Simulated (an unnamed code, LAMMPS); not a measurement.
# Settings and their price: amorphous Ge (61 atoms)

Density of this cell: 5.68 g/cm³. The cell holds 61 atoms: 61 Ge. Cell: a = 10.897 Å, b = 10.897 Å, c = 10.897 Å, α = 90.0°, β = 90.0°, γ = 90.0°. 61 atoms (61 Ge) placed at random at 5.68 g/cm³, melted at 3500 K for 10 ps at fixed volume with the Tersoff potential (Tersoff, Phys. Rev. B 39, 5566 (1989)). Quenched from 3500 K to 100 K at 5 K/ps and fixed volume, held 5 ps, then minimised at fixed cell.

Geometry: as built.

Reference run: Kohn-Sham DFT, PBE, PAW (set soft_2), plane waves (unnamed code), cutoff 420 eV, Γ point, gaussian smearing of 0.025 eV.

| Quantity | Value |
| --- | --- |
| r.m.s. force component | 0.2814 eV/Å |
| pressure | 6.681 GPa |
| spacing of highest filled and lowest empty level | 0.0329 eV |
| SCF cycles | 12 |
| time | 2.3 min on 4 threads of AMD EPYC 9B45 (Zen 5), shared host |

Variants, in no order:
A. k-mesh 2×2×2
B. functional r2SCAN (500 eV)
C. support functions medium
D. cutoff 250 eV
E. dispersion D3(BJ)+ATM

Q: Order the variants from the smallest to the largest r.m.s. change of the forces.

C, E, D, B, A.

| variant | Δ force, r.m.s. (meV/Å) | share of r.m.s. force (%) |
| --- | --- | --- |
| C. support functions medium | 0.541 | 0.192 |
| E. dispersion D3(BJ)+ATM | 6.10 | 2.17 |
| D. cutoff 250 eV | 46.1 | 16.4 |
| B. functional r2SCAN (500 eV) | 99.2 | 35.3 |
| A. k-mesh 2×2×2 | 192 | 68.2 |

[Hosts, paths, dates, database ids (printed as entryN), source tags and the programs' standing remarks are cut or masked in the printed files.]
